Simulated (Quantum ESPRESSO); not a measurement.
# TbSe: a ladder in the k mesh, part 2 of 2

Two starts of TbSe are run at each rung of the k mesh.

Quantum ESPRESSO 7.5; PBE; plane waves with SSSP 1.3 efficiency PBE potentials, no spin-orbit coupling (settings of the first rung).

So far, largest spin moment in the atom's sphere (μB): step 2 (rung 1, start ferro +) 5.72; step 3 (rung 1, start antiferro q=(0,1/2,1/2) +-) 5.72; step 4 (rung 2, start ferro +) 5.64; step 5 (rung 2, start antiferro q=(0,1/2,1/2) +-) 5.67.

**6. Rung 4, start ferro +**

Contents of pw.py:

```python
from ase import Atoms
from ase.calculators.espresso import Espresso, EspressoProfile

atoms = Atoms(['Tb', 'Se'],
    cell=[[0.0, 2.8705, 2.8705],
         [2.8705, 0.0, 2.8705],
         [2.8705, 2.8705, 0.0]],
    scaled_positions=[[0.0, 0.0, 0.0],
         [0.5, 0.5, 0.5]],
    pbc=True,
    magmoms=[6.0, 0.0])
input_data = {
    'control': {'calculation': 'scf', 'prefix': 'pwscf', 'outdir': './tmp', 'disk_io': 'nowf'},
    'system': {'ecutwfc': 50.0, 'ecutrho': 400.0, 'nbnd': 22, 'occupations': 'smearing', 'smearing': 'fd', 'degauss': 0.00999582, 'nspin': 2},
    'electrons': {'conv_thr': 4e-09, 'electron_maxstep': 150, 'mixing_beta': 0.3},
}
atoms.calc = Espresso(
    profile=EspressoProfile(command='mpirun -n 2 pw.x -nk 2', pseudo_dir='pseudo'),
    pseudopotentials={'Tb': 'Tb.paw.z_19.atompaw.wentzcovitch.v1.2.upf', 'Se': 'Se_pbe_v1.uspp.F.UPF'},
    input_data=input_data,
    kpts=(6, 6, 6),
    koffset=(0, 0, 0))
atoms.get_potential_energy()
energy = atoms.calc.results['free_energy']
print(f'free energy: {energy:.6f} eV')
print('site moments (muB):', atoms.get_magnetic_moments().round(3))
```

Started as:

```sh
> OMP_NUM_THREADS=1 python3 pw.py > pw.log
```

The program printed:

```text
     [... lines left out ...]
free energy: -10512.781200 eV
site moments (muB): [ 5.66  -0.022]
--- espresso.pwo ---
Program PWSCF v.7.5 starts
     [... lines left out ...]
     number of atoms/cell      =            2
     [... lines left out ...]
     number of electrons       =        25.00
     number of Kohn-Sham states=           22
     kinetic-energy cutoff     =      50.0000  Ry
     charge density cutoff     =     400.0000  Ry
     scf convergence threshold =      4.0E-09
     [... lines left out ...]
     48 Sym. Ops., with inversion, found
     [... lines left out ...]
     number of k points=    16  Fermi-Dirac smearing, width (Ry)=  0.0100
     [... lines left out ...]
     iteration # 19     ecut=    50.00 Ry     beta= 0.30
     [... lines left out ...]
     Magnetic moment per site  (integrated on atomic sphere of radius R)
     atom   1 (R=0.292)  charge= 16.4863  magn=  5.6595
     atom   2 (R=0.292)  charge=  4.8523  magn= -0.0223
     [... lines left out ...]
     the Fermi energy is    13.2035 ev
!    total energy              =    -772.67523415 Ry
     estimated scf accuracy    <          4.6E-10 Ry
     smearing contrib. (-TS)   =      -0.03095958 Ry
     [... lines left out ...]
     total magnetization       =     5.63 Bohr mag/cell
     absolute magnetization    =     5.74 Bohr mag/cell
     convergence has been achieved in  19 iterations
```

Run time: 2.2 min. Hardware: 2 MPI ranks of Arm Neoverse N1, shared host; peak memory 0.64 GiB; 4.3 min of CPU time.

Read from the output:

* magnetization: 5.63 μB
* final state: ferromagnetic
* largest moment: 5.660 μB

**7. Rung 4, start antiferro q=(0,1/2,1/2) +-**

Contents of pw.py:

```python
from ase import Atoms
from ase.calculators.espresso import Espresso, EspressoProfile

atoms = Atoms(['Tb', 'Tb', 'Se', 'Se'],
    cell=[[0.0, 2.8705, 2.8705],
         [5.741, 0.0, 5.741],
         [5.741, 2.8705, 2.8705]],
    scaled_positions=[[0.0, 0.0, 0.0],
         [0.0, 0.5, 0.0],
         [0.5, 0.0, 0.5],
         [0.5, 0.5, 0.5]],
    pbc=True,
    magmoms=[6.0, -6.0, 0.0, 0.0])
input_data = {
    'control': {'calculation': 'scf', 'prefix': 'pwscf', 'outdir': './tmp', 'disk_io': 'nowf'},
    'system': {'ecutwfc': 50.0, 'ecutrho': 400.0, 'nbnd': 34, 'occupations': 'smearing', 'smearing': 'fd', 'degauss': 0.00999582, 'nspin': 2},
    'electrons': {'conv_thr': 8e-09, 'electron_maxstep': 150, 'mixing_beta': 0.3},
}
atoms.calc = Espresso(
    profile=EspressoProfile(command='mpirun -n 2 pw.x -nk 2', pseudo_dir='pseudo'),
    pseudopotentials={'Tb': 'Tb.paw.z_19.atompaw.wentzcovitch.v1.2.upf', 'Se': 'Se_pbe_v1.uspp.F.UPF'},
    input_data=input_data,
    kpts=(6, 3, 6),
    koffset=(0, 0, 0))
atoms.get_potential_energy()
energy = atoms.calc.results['free_energy']
print(f'free energy: {energy:.6f} eV')
print('site moments (muB):', atoms.get_magnetic_moments().round(3))
```

Started as:

```sh
> OMP_NUM_THREADS=1 python3 pw.py > pw.log
```

The program printed:

```text
     [... lines left out ...]
free energy: -21025.577676 eV
site moments (muB): [ 5.695 -5.695  0.006 -0.006]
--- espresso.pwo ---
Program PWSCF v.7.5 starts
     [... lines left out ...]
     number of atoms/cell      =            4
     [... lines left out ...]
     number of electrons       =        50.00
     number of Kohn-Sham states=           34
     kinetic-energy cutoff     =      50.0000  Ry
     charge density cutoff     =     400.0000  Ry
     scf convergence threshold =      8.0E-09
     [... lines left out ...]
     16 Sym. Ops., with inversion, found
     [... lines left out ...]
     number of k points=    20  Fermi-Dirac smearing, width (Ry)=  0.0100
     [... lines left out ...]
     iteration # 53     ecut=    50.00 Ry     beta= 0.30
     [... lines left out ...]
     Magnetic moment per site  (integrated on atomic sphere of radius R)
     atom   1 (R=0.292)  charge= 16.4872  magn=  5.6947
     atom   2 (R=0.292)  charge= 16.4873  magn= -5.6946
     atom   3 (R=0.292)  charge=  4.8525  magn=  0.0063
     atom   4 (R=0.292)  charge=  4.8524  magn= -0.0063
     [... lines left out ...]
     the Fermi energy is    13.1916 ev
!    total energy              =   -1545.35159106 Ry
     estimated scf accuracy    <          5.9E-09 Ry
     smearing contrib. (-TS)   =      -0.06229490 Ry
     [... lines left out ...]
     total magnetization       =     0.00 Bohr mag/cell
     absolute magnetization    =    11.56 Bohr mag/cell
     convergence has been achieved in  53 iterations
```

Elapsed: 21 min, on 2 MPI ranks; peak memory 1.2 GiB.

Read from the output:

* magnetization: 0 μB
* final state: antiferromagnetic
* largest moment: 5.695 μB

**8. Rung 5, start ferro +**

Contents of pw.py:

```python
from ase import Atoms
from ase.calculators.espresso import Espresso, EspressoProfile

atoms = Atoms(['Tb', 'Se'],
    cell=[[0.0, 2.8705, 2.8705],
         [2.8705, 0.0, 2.8705],
         [2.8705, 2.8705, 0.0]],
    scaled_positions=[[0.0, 0.0, 0.0],
         [0.5, 0.5, 0.5]],
    pbc=True,
    magmoms=[6.0, 0.0])
input_data = {
    'control': {'calculation': 'scf', 'prefix': 'pwscf', 'outdir': './tmp', 'disk_io': 'nowf'},
    'system': {'ecutwfc': 50.0, 'ecutrho': 400.0, 'nbnd': 22, 'occupations': 'smearing', 'smearing': 'fd', 'degauss': 0.00999582, 'nspin': 2},
    'electrons': {'conv_thr': 4e-09, 'electron_maxstep': 150, 'mixing_beta': 0.3},
}
atoms.calc = Espresso(
    profile=EspressoProfile(command='mpirun -n 2 pw.x -nk 2', pseudo_dir='pseudo'),
    pseudopotentials={'Tb': 'Tb.paw.z_19.atompaw.wentzcovitch.v1.2.upf', 'Se': 'Se_pbe_v1.uspp.F.UPF'},
    input_data=input_data,
    kpts=(8, 8, 8),
    koffset=(0, 0, 0))
atoms.get_potential_energy()
energy = atoms.calc.results['free_energy']
print(f'free energy: {energy:.6f} eV')
print('site moments (muB):', atoms.get_magnetic_moments().round(3))
```

Started as:

```sh
> OMP_NUM_THREADS=1 python3 pw.py > pw.log
```

The program printed:

```text
     [... lines left out ...]
free energy: -10512.776648 eV
site moments (muB): [ 5.649 -0.023]
--- espresso.pwo ---
Program PWSCF v.7.5 starts
     [... lines left out ...]
     number of atoms/cell      =            2
     [... lines left out ...]
     number of electrons       =        25.00
     number of Kohn-Sham states=           22
     kinetic-energy cutoff     =      50.0000  Ry
     charge density cutoff     =     400.0000  Ry
     scf convergence threshold =      4.0E-09
     [... lines left out ...]
     48 Sym. Ops., with inversion, found
     [... lines left out ...]
     number of k points=    29  Fermi-Dirac smearing, width (Ry)=  0.0100
     [... lines left out ...]
     iteration # 19     ecut=    50.00 Ry     beta= 0.30
     [... lines left out ...]
     Magnetic moment per site  (integrated on atomic sphere of radius R)
     atom   1 (R=0.292)  charge= 16.4874  magn=  5.6487
     atom   2 (R=0.292)  charge=  4.8529  magn= -0.0226
     [... lines left out ...]
     the Fermi energy is    13.2242 ev
!    total energy              =    -772.67489960 Ry
     estimated scf accuracy    <          1.9E-10 Ry
     smearing contrib. (-TS)   =      -0.03096622 Ry
     [... lines left out ...]
     total magnetization       =     5.61 Bohr mag/cell
     absolute magnetization    =     5.73 Bohr mag/cell
     convergence has been achieved in  19 iterations
```

Wall time 2.6 min (2 MPI ranks); peak memory 0.65 GiB.

This step gave:

```yaml
magnetization: 5.606 μB
final_state: ferromagnetic
largest_moment: 5.649 μB
```

**9. Rung 5, start antiferro q=(0,1/2,1/2) +-**

Contents of pw.py:

```python
from ase import Atoms
from ase.calculators.espresso import Espresso, EspressoProfile

atoms = Atoms(['Tb', 'Tb', 'Se', 'Se'],
    cell=[[0.0, 2.8705, 2.8705],
         [5.741, 0.0, 5.741],
         [5.741, 2.8705, 2.8705]],
    scaled_positions=[[0.0, 0.0, 0.0],
         [0.0, 0.5, 0.0],
         [0.5, 0.0, 0.5],
         [0.5, 0.5, 0.5]],
    pbc=True,
    magmoms=[6.0, -6.0, 0.0, 0.0])
input_data = {
    'control': {'calculation': 'scf', 'prefix': 'pwscf', 'outdir': './tmp', 'disk_io': 'nowf'},
    'system': {'ecutwfc': 50.0, 'ecutrho': 400.0, 'nbnd': 34, 'occupations': 'smearing', 'smearing': 'fd', 'degauss': 0.00999582, 'nspin': 2},
    'electrons': {'conv_thr': 8e-09, 'electron_maxstep': 150, 'mixing_beta': 0.3},
}
atoms.calc = Espresso(
    profile=EspressoProfile(command='mpirun -n 2 pw.x -nk 2', pseudo_dir='pseudo'),
    pseudopotentials={'Tb': 'Tb.paw.z_19.atompaw.wentzcovitch.v1.2.upf', 'Se': 'Se_pbe_v1.uspp.F.UPF'},
    input_data=input_data,
    kpts=(8, 4, 8),
    koffset=(0, 0, 0))
atoms.get_potential_energy()
energy = atoms.calc.results['free_energy']
print(f'free energy: {energy:.6f} eV')
print('site moments (muB):', atoms.get_magnetic_moments().round(3))
```

Started as:

```sh
> OMP_NUM_THREADS=1 python3 pw.py > pw.log
```

The program printed:

```text
     [... lines left out ...]
--- espresso.pwo ---
Program PWSCF v.7.5 starts
     [... lines left out ...]
     number of atoms/cell      =            4
     [... lines left out ...]
     number of electrons       =        50.00
     number of Kohn-Sham states=           34
     kinetic-energy cutoff     =      50.0000  Ry
     charge density cutoff     =     400.0000  Ry
     scf convergence threshold =      8.0E-09
     [... lines left out ...]
     16 Sym. Ops., with inversion, found
     [... lines left out ...]
     number of k points=    39  Fermi-Dirac smearing, width (Ry)=  0.0100
     [... lines left out ...]
     iteration # 25     ecut=    50.00 Ry     beta= 0.30
     [... lines left out ...]
[key lines of the parts left out:]
total energy              =   -1545.35400716 Ry
total magnetization       =     0.01 Bohr mag/cell
```

It took 15 min on 2 MPI ranks; peak memory 1.3 GiB.

Residual by cycle:

cycle, log10 residual and a bar from the least value:
```
        1        1.5 ##############################
        3        1.5 ##############################
        5        1.4 #############################
        7        1.0 ###########################
        9        0.4 #######################
       11        0.2 ######################
       14       -0.7 ################
       16       -1.7 ##########
       18       -1.9 #########
       20       -2.0 ########
       22       -2.3 ######
       24       -3.3
```

The run was cut off at its time limit.

After 24 cycles the residual stands at 4.6e-4.

**10. Side by side**

Ladder, by row:

```tsv
rung	mesh	state from the first start	state from the second start	second less first (meV a seeded atom)	moment, first (μB)	moment, second (μB)	CPU time (s)
1	2x2x2	ferromagnetic	antiferromagnetic	-21.8	5.715	5.72	2314
2	4x4x4	ferromagnetic	antiferromagnetic	-34.99	5.642	5.673	2293
4	6x6x6	ferromagnetic	antiferromagnetic	-7.638	5.66	5.695	2815
```

**11. Results**

| Item | Value |
| --- | --- |
| range of the largest moment, first start | 5.64 to 5.72 μB; second start 5.67 to 5.72 μB |
| range of CPU time | 38 min to 47 min |
| range of the energy difference | -35.0 to -7.64 meV a seeded atom |

What this shows: Only the last rung can serve as the reference, and the rung before it still differs from it in state, moments or energy, so convergence is not shown. Open 4f shells have many stationary orbital fillings, so the state need not be the lowest, and spin-only moments miss the orbital part. Without a U the 4f states are treated as itinerant, which they seldom are. Energies are free energies at an electronic temperature of 1580 K, which lowers moments and differences where the moments are itinerant.

[Logs and program files are shortened in this print: banners, set-up blocks, solver, clock and traceback lines can be left out without a mark of their own.]

[Logs are printed without paths, hosts, clocks, repeated set-up lines and the standing remarks that a program may print on its own settings, such as how far it seeks lower states.]

[Hosts, paths, dates, database ids (printed as entryN), source tags and the programs' standing remarks are cut or masked in the printed files.]

[Where a cell is said to come from a database of computed structures, the database is the Materials Project.]
